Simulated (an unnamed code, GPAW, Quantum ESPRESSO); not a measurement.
# Bands by layer and vacuum level of the (100) face of NaBi (slab Na3Bi2), part 2 of 6

How far below the vacuum do the levels of the (100) face of NaBi (slab Na3Bi2) lie, and where along the normal do they sit? Spin–orbit coupling is left out of the bands unless a step names it.

unnamed code, Quantum ESPRESSO 7.5 and GPAW 26.7.0; DFT, LDA, plane-wave PAW, default files, scalar-relativistic (the session's first sound run).

So far, work function, upper face (eV): step 3 (relaxing the atoms) 2.66.

## Step 4: Layer-resolved bands, DOS and potential

This is the main run. States are solved along the surface zone's path and weighed by where they lie along the normal, since photoemission sees the top layers.

Input file input.yaml:

```yaml
crystal:
  lattice:
    - [3.40520362, 0.0, 0.0]
    - [0.0, 4.86713862, 0.0]
    - [0.0, 0.0, 22.81040724]
  atoms:
    - { symbol: Na, position: [0.5, 0.5, 0.6345600392] }
    - { symbol: Bi, position: [1.0, 1.0, 0.5721808829] }
    - { symbol: Na, position: [0.5, 0.5, 0.5] }
    - { symbol: Bi, position: [1.0, 1.0, 0.4278191171] }
    - { symbol: Na, position: [0.5, 0.5, 0.3654399608] }
kpoints:
  mp_grid: { grid: [12, 8, 1] }
scf:
  occupations: { method: fermi_dirac, width: 0.05 }
  n_extra_bands: 10
hamiltonian:
  xc: lda
  pseudopotentials: { kind: paw }
output:
  forces: true
  write_potential: true
  volumetric_format: []
  efg: { contact_densities: true }
  dos:
    projected: true
    de: 0.05
    e_range: [-30, 12]
    method: { smearing: { sigma: 0.15, scheme: gaussian } }
  eigenstates:
    kpoints:
      - [0.5, 0.0, 0.0]
      - [0.46428571, 0.0, 0.0]
      - [0.42857143, 0.0, 0.0]
      - [0.39285714, 0.0, 0.0]
      - [0.35714286, 0.0, 0.0]
      - [0.32142857, 0.0, 0.0]
      # [... 40 more points ...]
      - [0.5, 0.1, 0.0]
      - [0.5, 0.05, 0.0]
    e_range: [-8.0, 4.0]
    unfold:
      supercell_matrix: [[1, 0, 0], [0, 1, 0], [0, 0, 1]]
      layers:
        axis: 3
        edges: [0.190082, 0.445864, 0.445964, 0.554035, 0.554135, 0.809918]
```

Started as:

```sh
$ dft run input.yaml --threads 4 --pin off --max-ram 12288MiB --backend cpu --events-out ev --progress --plain --runs-dir out
```

Numbers of over 12 decimals in the logs are rounded to 6 here.

Output:

```text
[...]
Crystal: 5 atoms, lattice volume = 378.051 Å³
Basis set: ecut = 420 eV, 7363 PW (Γ)
Bands: 39, of which v1, the nominal top of the filled ones, is band 29 counted from 1 (28 counted from 0)
Symmetry: 8 space group operations
[...]
k-points: 35 of 96
[...]
SCF iter   1: F=—  HF=-28572.565272 eV  |F-HF|=—  |Δ(HF+E_count)|=         —  Δρ=3.80e-3  dr2=1.03e-1  ethr=1.77e-3  ⟨swp⟩=8.8  Hψ=6590  notcnv=0  defer=21
[...]
SCF iter   7: F=-28572.538447 eV  HF=-28572.538447 eV  |F-HF|=2.81e-9  |Δ(HF+E_count)|=   4.68e-7  Δρ=1.36e-6  dr2=8.94e-9  ethr=1.75e-10  ⟨swp⟩=18.8  Hψ=11057  notcnv=0
SCF 1 converged in 7 iterations: F = -28572.538447 eV  dr2 = 8.94e-9
[...]
SCF converged after 7 iterations
Free energy (F): -28572.538447 eV
[...]
Internal energy: -28572.524650 eV  (E = F + TS)
E sigma→0 (E₀):  -28572.531548 eV
Entropy (-TS):   -0.013797 eV (-2.759 meV/atom)
Fermi energy:    0.830424 eV
[...]
--- Forces (eV/Å), atoms counted from 1 ---
  atom   1  Na     0.00000000     0.00000000     0.00025200
  atom   2  Bi     0.00000000     0.00000000     0.16282013
  atom   3  Na     0.00000000     0.00000000     0.00000000
  atom   4  Bi     0.00000000     0.00000000    -0.16282013
  atom   5  Na     0.00000000     0.00000000    -0.00025200
  max |Σ_I F_I| component: 2.91e-17 eV/Å
[...]
atom   1  Na V_zz =    +1.104471   η = 0.6531   by run symmetry: allowed
            electrostatic potential = -970.822564 V   contact ρ = 5838.118692 e/Å³
  atom   2  Bi V_zz =   -61.005151   η = 0.2384   by run symmetry: allowed
            electrostatic potential = -17819.464995 V   contact ρ = 17837406.350940 e/Å³
  atom   3  Na V_zz =    -0.396646   η = 0.8585   by run symmetry: allowed
            electrostatic potential = -971.209184 V   contact ρ = 5837.538743 e/Å³
  atom   4  Bi V_zz =   -61.005151   η = 0.2384   by run symmetry: allowed
            electrostatic potential = -17819.464995 V   contact ρ = 17837406.350940 e/Å³
  atom   5  Na V_zz =    +1.104471   η = 0.6531   by run symmetry: allowed
            electrostatic potential = -970.822564 V   contact ρ = 5838.118692 e/Å³
--- Band table (eV; the first three rows and the last of 35) ---
  k-point 0: bands = [... 25 lower, -0.9942, -0.4036, -0.0825, 0.8922, 2.0081, 2.3972, 2.8635, 3.4199, ... 6 higher]
  k-point 1: bands = [... 25 lower, -1.5867, -0.7584, -0.0896, 1.3235, 2.4604, 2.4949, 3.4429, 3.4855, ... 6 higher]
  k-point 2: bands = [... 25 lower, -2.3859, -1.4667, 0.1139, 1.5947, 2.5517, 3.3197, 3.7016, 3.9768, ... 6 higher]
  k-point 34: bands = [... 25 lower, -1.9694, -1.1097, -0.4274, -0.1607, 2.2341, 2.6535, 3.2499, 4.0514, ... 6 higher]
```

The job ended after 12 s (4 threads of Intel Xeon Platinum 8375C at 2.90GHz (Ice Lake), shared host; peak memory 1 GiB).

This step gave:

```yaml
free_energy: -28572.5384 eV
energy_at_zero_smearing: -28572.5315 eV
smearing_term_ts: 0.01380 eV
fermi_energy: 0.8304 eV
share_of_occupied_states_in_no_projected_shell: 0.0038 of the occupied states in the window
dos_at_the_fermi_level: 1.738 states/eV/cell
work_function_upper_face: 2.645 eV
work_function_lower_face: 2.645 eV
```

A(k,E), total over k along the path and E. Zero: Fermi level.

Values in eV⁻¹, 12 rows by 16 columns, each cell a mean:
```
2.30 1.98 1.89 2.05 2.07 2.67 2.91 1.83 2.29 1.35 1.05 2.10 1.68 1.93 2.60 2.54
0.69 1.10 1.60 2.74 2.13 1.95 1.38 1.03 0.93 1.69 1.38 1.52 1.83 1.92 0.87 0.51
1.93 0.95 1.24 1.48 1.17 0.95 1.07 1.38 1.51 1.89 1.24 0.65 0.48 0.27 0.65 1.80
1.06 1.65 1.88 1.21 1.09 0.67 0.28 0.91 1.09 1.45 0.77 0.10 0.11 0.19 0.97 1.03
0.25 0.90 2.42 2.02 1.87 1.26 0.93 0.33 0.16 0.15 0.93 0.71 1.67 1.60 1.24 0.39
0.97 1.45 0.86 1.04 1.24 1.26 0.43 0.10 0.09 0.19 1.95 2.45 1.39 1.42 0.96 0.93
0.89 1.24 1.00 0.51 0.20 0.78 1.44 1.80 1.83 1.90 1.33 1.71 1.12 1.03 0.92 0.79
0.96 0.42 0.09 0.60 0.93 0.93 1.28 1.05 0.95 1.02 0.51 0.41 1.03 1.03 1.01 0.93
0.28 0.04 0.03 0.04 0.05 0.05 0.07 0.28 0.33 0.10 0.04 0.04 0.08 0.10 0.21 0.42
0.03 0.02 0.01 0.02 0.02 0.02 0.02 0.03 0.03 0.02 0.02 0.02 0.02 0.03 0.03 0.03
0.01 0.01 0.01 0.01 0.01 0.01 0.01 0.01 0.01 0.01 0.01 0.01 0.01 0.01 0.01 0.01
0.01 0.01 0.01 0.01 0.01 0.01 0.01 0.01 0.01 0.01 0.01 0.01 0.01 0.01 0.01 0.01
```
Columns: k along the path (Å⁻¹) from 0 to 3.14; rows upwards: E (eV) from -7.7 to 3.18.

A(k,E), top over k along the path and E. Zero: Fermi level.

Ten even steps from '0' (0.00 eV⁻¹) to '9' (1.27 eV⁻¹), each cell a mean:
```
876542224368655665524664479999
653655542345445664136755534656
133256775443321134544434442011
102413876753455567542365554421
871146423213432237624100000148
149314111253234432530000000241
322883444300012344430000002313
023269521112442210221000133231
000465688753100000032156632300
320333433440000000026843365333
016310123324100000169544310000
023530000032421125833652210000
432013210015478874123313344444
112000133333411112310033321111
320000000000033332000001123333
000000000000000000000000000000
000000000000000000000000000000
000000000000000000000000000000
000000000000000000000000000000
000000000000000000000000000000
000000000000000000000000000000
000000000000000000000000000000
```
Columns: k along the path (Å⁻¹) from 0 to 3.14; rows upwards: E (eV) from -7.7 to 3.18.

A(k,E), middle over k along the path and E. Zero: Fermi level.

Ten even steps from '0' (0.00 eV⁻¹) to '9' (1.10 eV⁻¹), each cell a mean:
```
344210114456322431103232354644
543432241125311131002522214434
012244442242100022012444353000
101213743441111012221376753321
540134323200111115313101000125
125112110121012212430000000121
431443433200002233420000001224
125336311001222100210000022241
000474344321000000031146534410
541244543220000000025864598665
027420124422000000169455420000
012741000141211125834732110000
223125411117678873134412222222
022000245554521112520044321000
430000000000145553000001234554
000000000000000000000000000000
000000000000000000000000000000
000000000000000000000000000000
000000000000000000000000000000
000000000000000000000000000000
000000000000000000000000000000
000000000000000000000000000000
```
Columns: k along the path (Å⁻¹) from 0 to 3.14; rows upwards: E (eV) from -7.7 to 3.18.

Peaks of A(k,E) at the labelled points: for each region the eleven nearest the zero at most, each over 6 % of that point's highest, and the highest may be left out; weight and spread sum the levels within three half widths or 0.3 eV, so near peaks share levels. Peaks of the spectral function, the first 40 of 100 rows:

```csv
point,weight on,E (eV),A (1/eV),weight near the peak,rms spread of levels (eV)
X,total,-4.08,3.214,1,0
X,total,-3.12,3.209,1,0
X,total,-1.54,3.21,1,0
X,total,-0.1,3.246,1,0
X,total,0.9,3.739,2,0.118
X,total,1.12,3.747,2,0.118
X,total,2.38,3.491,1,0
X,total,2.76,3.706,1,0
X,total,3.08,3.552,1,0
X,top,-4.08,1.028,0.319,0
X,top,-3.12,1.283,0.401,0
X,top,-1.54,0.924,0.287,0
X,top,-0.1,1.031,0.316,0
X,top,0.9,1.486,0.787,0.118
X,top,1.12,1.456,0.787,0.118
X,top,2.38,1.353,0.389,0
X,top,2.76,1.32,0.343,0
X,top,3.08,1.63,0.471,0
X,middle,-4.08,1.155,0.361,0
X,middle,-3.12,0.639,0.196,0
X,middle,-1.54,1.362,0.427,0
X,middle,-0.1,1.18,0.367,0
X,middle,0.9,0.764,0.423,0.117
X,middle,1.12,0.832,0.423,0.117
X,middle,2.38,0.771,0.219,0
X,middle,2.76,1.051,0.31,0
Γ,total,-3.44,3.216,1,0
Γ,total,-1.82,3.339,1,0
Γ,total,-1.24,3.579,1,0
Γ,total,-0.92,3.56,1,0
Γ,total,0.06,3.306,1,0
Γ,total,1.18,3.501,1,0
Γ,total,1.56,3.593,1,0
Γ,total,2.04,3.517,1,0
Γ,total,2.58,3.468,1,0
Γ,total,3.16,3.732,2,0.142
Γ,top,-3.44,0.954,0.296,0
Γ,top,-1.82,1.068,0.316,0
Γ,top,-1.24,1.48,0.419,0
Γ,top,-0.92,1.419,0.399,0
```

The DOS has structure finer than the step of the table below, so its rows give means over 2 eV, whole bins alone (the curve runs from -27.0 to 3.98 eV). Peaks (eV: height): total -25.0: 42.0, -24.6: 21.4, -22.2: 60.5; Bi 6p -2.6: 3.02, -1.5: 2.70, -0.2: 1.89, 3.3: 1.62; Bi 6s -11.5: 1.45, -10.6: 2.58, -9.3: 1.35; Na 3s 0.9: 1.08, 1.6: 1.49, 2.1: 1.50, 2.9: 1.55; Na 3p* 3.6: 4.66.

* holds the states left over by the projection beside any projected weight of its own. DOS against E, zero at the Fermi level; means over each step; values in states/eV/cell:

```csv
E (eV),total,Bi 6p,Bi 6s,Na 3s,Na 3p*,Bi 5d,Na 2p
-26,3.50,0.00272,2.5e-4,0.00128,0,7.1e-4,3.49
-24,5.50,0.00541,4.2e-4,0.00205,0,0.00154,5.49
-22,10.0,0.00264,8.7e-4,0.00159,0.00230,9.99,0
-20,0,0,0,0,0,0,0
-18,0,0,0,0,0,0,0
-16,0,0,0,0,0,0,0
-14,0,0,0,0,0,0,0
-12,0.505,0.0217,0.415,0.0677,0.00106,1.9e-4,0
-10,1.49,0.0722,1.36,0.0569,0.00350,7.5e-4,0
-8,0.00623,1.4e-4,0.00608,1.8e-6,1.2e-5,0,0
-6,0,0,0,0,0,0,0
-4,0.815,0.663,0.0115,0.134,0.00523,3.1e-4,0
-2,2.69,2.29,0.0722,0.278,0.0460,0.00139,0
0,1.93,1.32,0.0763,0.414,0.117,9.0e-4,0
2,3.11,0.857,0.0381,1.21,1.00,0.00123,0
```

Sums over each group's atoms; a table of it gives point samples, which can step over narrow peaks. DOS of the group against E, zero at the Fermi level; 7 of 12 lines; values in states/eV:

```csv
E (eV),layer 2: Bi 6p,other layers: Bi 6p,layer 2: Bi 6s,other layers: Bi 6s,layer 1: Na 3s,other layers: Na 3s,layer 3: Na 3s
-26,0,0,0,0,0,0,0
-25,0.0136,0.0136,0.00126,0.00126,0.00312,0.00312,0.00478
-24,0,0,0,0,0,0,0
-23,0,0,0,0,0,0,0
-22,0.00121,0.00121,3.5e-4,3.5e-4,4.8e-4,4.8e-4,6.2e-4
-21,0,0,0,0,0,0,0
-20,0,0,0,0,0,0,0
-19,0,0,0,0,0,0,0
-18,0,0,0,0,0,0,0
-17,0,0,0,0,0,0,0
-16,0,0,0,0,0,0,0
-15,0,0,0,0,0,0,0
-14,0,0,0,0,0,0,0
-13,0,0,0,0,0,0,0
-12,1.9e-4,1.9e-4,0.00811,0.00811,9.2e-4,9.2e-4,0.00337
-11,0.0365,0.0365,0.458,0.458,0.0216,0.0216,0.0549
-10,0.0354,0.0354,0.613,0.613,0.0136,0.0136,0.00172
-9,0.00302,0.00302,0.113,0.113,1.7e-4,1.7e-4,0
-8,0,0,0,0,0,0,0
-7,0,0,0,0,0,0,0
-6,0,0,0,0,0,0,0
-5,0,0,0,0,0,0,0
-4,0.244,0.244,0.00136,0.00136,0.0263,0.0263,0.0904
-3,1.07,1.07,0.0182,0.0182,0.111,0.111,0.116
-2,0.969,0.969,0.0192,0.0192,0.0939,0.0939,0.0665
-1,0.888,0.888,0.0449,0.0449,0.128,0.128,0.00782
0,0.637,0.637,0.0505,0.0505,0.118,0.118,0.0412
1,0.413,0.413,0.0200,0.0200,0.424,0.424,0.139
2,0.370,0.370,0.0167,0.0167,0.509,0.509,0.375
3,0.399,0.399,0.0118,0.0118,0.427,0.427,0.528
```

Simulated valence spectra by photon energy, shown to 13 eV, since a deeper line would dwarf them at some energies; the 100 % can be that line's tail at the edge; this run's widths, added to any smearing of the DOS itself: Gaussian 0.6 eV, Lorentzian 0.05 eV plus 0.08 an eV of depth. Intensity against binding energy, zero at the Fermi level; values in % of the maximum within 13 eV:

```csv
binding energy (eV),21.2 eV,150 eV,1486.7 eV,5414.7 eV,8047.8 eV
-1.0,1.54,15.0,6.68,4.33,3.69
-0.5,4.98,18.4,10.2,7.88,7.26
0.0,39.3,46.6,43.0,41.9,41.7
0.5,69.3,71.4,71.3,71.0,71.0
1.0,80.6,80.5,82.2,82.3,82.4
1.5,97.9,92.2,97.7,98.5,98.8
2.0,94.3,90.3,94.2,94.4,94.4
2.5,99.5,95.6,99.4,99.5,99.5
3.0,85.1,86.1,86.3,85.5,85.2
3.5,52.2,62.1,56.5,54.2,53.6
4.0,24.9,41.8,31.8,28.5,27.6
4.5,7.72,29.0,16.5,12.6,11.6
5.0,3.03,26.5,12.8,8.61,7.51
5.5,1.89,26.9,12.4,8.02,6.87
6.0,1.45,28.1,12.9,8.21,7.01
6.5,1.27,29.7,13.8,8.82,7.58
7.0,1.28,31.7,15.1,9.87,8.61
7.5,1.47,34.3,17.0,11.6,10.4
8.0,2.03,37.9,20.4,14.8,13.8
8.5,3.61,44.6,27.8,22.5,22.0
9.0,7.67,58.1,44.8,40.9,42.0
9.5,12.9,74.9,65.9,63.7,66.8
10.0,17.3,90.6,84.9,83.9,88.7
10.5,18.5,99.9,94.4,93.4,98.8
11.0,12.7,94.7,83.2,79.8,83.6
11.5,-,85.8,67.1,60.7,62.2
12.0,-,75.9,49.8,40.3,39.4
12.5,-,71.3,39.8,27.8,25.2
```

Maxima picked by a test of local sharpness, so broad peaks and shoulders can be missing; peaks within 0.45 eV of a curve's cut are left out. Valence peaks, by row:

```csv
photon energy (eV),binding energy (eV),height (% of the maximum within 13 eV),main shell,its share (%)
21.2,10.35,18.87,Bi 6s,83.34
21.2,2.6,100,Bi 6p,98.1
21.2,1.6,98.99,Bi 6p,98.03
150,24.9,6850,Na 2p,97.51
150,10.55,100,Bi 6s,49.22
150,2.6,96.29,Bi 6p,67.39
150,1.6,93.04,Bi 6p,69
1487,22.25,2809,Bi 5d,98.73
1487,10.45,94.57,Bi 6s,75.65
1487,2.6,100,Bi 6p,85.62
1487,1.6,98.66,Bi 6p,85.85
5415,22.25,1549,Bi 5d,99.76
5415,10.45,93.74,Bi 6s,85.65
5415,2.6,100,Bi 6p,90.64
5415,1.6,99.42,Bi 6p,90.19
8048,22.25,1153,Bi 5d,99.82
8048,10.45,99.18,Bi 6s,89.16
8048,2.6,100,Bi 6p,91.46
8048,1.6,99.65,Bi 6p,90.8
```

The planar mean, electrostatic potential oscillates, so the rows of the table below give means over windows of 2 Å about each position, cut where the curve ends. Its maxima inside the range that stand out by 2 % of the span (Å: eV): 8.8: -2.96, 10.8: -1.34, 12.0: -1.34, 14.0: -2.96. Its minima: 8.4: -4.07, 9.7: -10.8, 11.4: -3.73, 13.1: -10.8, 14.4: -4.07.

From the Fermi level. The planar mean, electrostatic potential by z; means over each step:

z (Å), planar mean, electrostatic potential (eV) and a bar from the least value:
```
     1.00        2.6 ##############################
     3.00        2.6 ##############################
     5.00        2.6 ##############################
     7.00        1.5 ##########################
     9.00       -6.0 ##
    11.00       -3.5 ##########
    13.00       -6.5 
    15.00       -0.8 ###################
    17.00        2.5 ##############################
    19.00        2.6 ##############################
    21.00        2.6 ##############################
```

Window up to 4.0 eV. Shell moments, by row:

```csv
element,shell,occupied states an atom,centre of occupied part (eV),rms width of occupied part (eV),centre up to the window's top (eV),rms width up to the window's top (eV)
Na,3s,0.437,-3.968,4.039,0.4903,3.458
Na,2p,5.99,-24.9,0.2161,-24.9,0.2161
Na,3p*,0.07298,-2.055,3.609,2.944,1.385
Bi,6s,1.899,-9.891,2.319,-9.404,3.231
Bi,6p,3.846,-2.233,2.036,-0.9806,2.58
Bi,5d,9.997,-22.26,0.3415,-22.26,0.4864
```

The broadened DOS, unweighted empty DOS by E, zero at the Fermi level; read off at these points:

```csv
E (eV),"broadened DOS, unweighted empty DOS (states/eV/cell)"
-0.93,3.3e-4
-0.82,0.00130
-0.62,0.0137
-0.53,0.0365
-0.33,0.175
-0.23,0.320
-0.03,0.765
0.07,1.03
0.28,1.49
0.38,1.66
0.57,1.91
0.68,1.98
0.88,2.07
0.97,2.11
1.18,2.27
1.27,2.42
1.48,2.76
1.57,2.88
1.77,2.95
1.88,2.95
2.08,3.02
2.17,3.11
2.38,3.36
2.48,3.52
2.67,3.89
2.77,4.11
2.98,4.6
3.08,4.84
3.27,5.17
3.38,5.20
```

The spectra weight each projected shell by its atomic cross section (Dirac–Hartree–Slater) and angular factor, for unpolarised light with the analyser at 54.7° from the beam. Broadening, on top of any smearing of the DOS itself: a Gaussian of 0.6 eV and a Lorentzian of 0.05 eV plus 0.08 times the binding energy (full widths), Fermi edge at 300 K. Each atom is damped by exp[−depth/(λ cos θ)], θ = 0° from the normal, λ from the universal curve. Curves are cut 10 eV under the photon energy, above any shell that the free atom's threshold puts out of reach, or at the lower edge of the window: 11.2 eV at 21.2 eV, 27.1 eV at 150 eV, 27.1 eV at 1486.7 eV, 27.1 eV at 5414.7 eV and 27.1 eV at 8047.8 eV. A star in tables and legends marks shells that hold the states left over by the projection (0.4 % of the filled ones), a stand-in for orbitals that the files don't project on. Dipole terms alone, which is rough above 3 keV; no background, satellites or final-state effects.

Share of each shell in the spectrum's area (%), by photon energy:

```csv
shell,21.2 eV,150 eV,1486.7 eV,5414.7 eV,8047.8 eV
Na 2p,0.0,82.4,8.2,1.4,0.9
Bi 6s,11.1,0.6,2.3,4.7,6.7
Bi 6p,87.9,0.8,3.1,6.0,7.8
Bi 5d,0.0,16.0,86.3,87.9,84.6
```

Regions along c: top from 12.6 to 18.5 Å, middle from 10.2 to 12.6 Å.

States with weight above 0.08 nearest the zero at X of the zone, within the window kept, -4.1 to 3.2 eV (levels that the program groups as degenerate share a row):

```csv
E (eV),"weight, total","weight, top","weight, middle"
-4.07,1.00,0.32,0.36
-3.11,1.00,0.40,0.20
-1.55,1.00,0.29,0.43
-0.11,1.00,0.32,0.37
0.89,1.00,0.40,0.20
1.12,1.00,0.39,0.22
2.38,1.00,0.39,0.22
2.76,1.00,0.34,0.31
3.08,1.00,0.47,0.04
```

States with weight above 0.08 nearest the zero at Γ of the zone, within the window kept, -4.1 to 3.2 eV (levels that the program groups as degenerate share a row):

```csv
E (eV),"weight, total","weight, top","weight, middle"
-3.44,1.00,0.30,0.41
-1.82,1.00,0.32,0.37
-1.23,1.00,0.42,0.16
-0.91,1.00,0.40,0.20
0.06,1.00,0.37,0.25
1.18,1.00,0.34,0.26
1.57,1.00,0.38,0.17
2.03,1.00,0.39,0.12
2.59,1.00,0.07,0.03
3.16,1.00,0.32,0.36
```

States with weight above 0.08 nearest the zero at Y of the zone, within the window kept, -4.1 to 3.2 eV (levels that the program groups as degenerate share a row):

```csv
E (eV),"weight, total","weight, top","weight, middle"
-4.07,1.00,0.31,0.38
-3.02,1.00,0.41,0.17
-2.95,1.00,0.28,0.43
-0.23,1.00,0.38,0.25
0.64,1.00,0.41,0.18
1.33,1.00,0.46,0.06
2.46,1.00,0.44,0.07
```

States with weight above 0.08 nearest the zero at S of the zone, within the window kept, -4.1 to 3.2 eV (levels that the program groups as degenerate share a row):

```csv
E (eV),"weight, total","weight, top","weight, middle"
-3.69,1.00,0.32,0.36
-2.80,1.00,0.40,0.20
-1.94,1.00,0.31,0.38
-1.26,1.00,0.28,0.44
-0.99,1.00,0.41,0.19
1.40,1.00,0.30,0.40
1.82,1.00,0.35,0.30
2.42,1.00,0.43,0.14
3.22,1.00,0.39,0.23
```

The largest force component on a free atom is 0.163 eV/Å, so the geometry isn't quite at rest for these settings. At the Fermi level the DOS is 1.74 states/eV a cell, and on the broadened curves Bi 6p holds 72 % of the total there.

(Part 2 of 6 ends here.)

[Logs are printed without paths, hosts, clocks, repeated set-up lines and the standing remarks that a program may print on its own settings, such as how far it seeks lower states.]

[Hosts, paths, dates, database ids (printed as entryN), source tags and the programs' standing remarks are cut or masked in the printed files.]

[Maps of the electrostatic potential energy from the unnamed code leave out the sawtooth potential of an applied field or a dipole correction, so their vacuum need not be flat; work functions include it.]
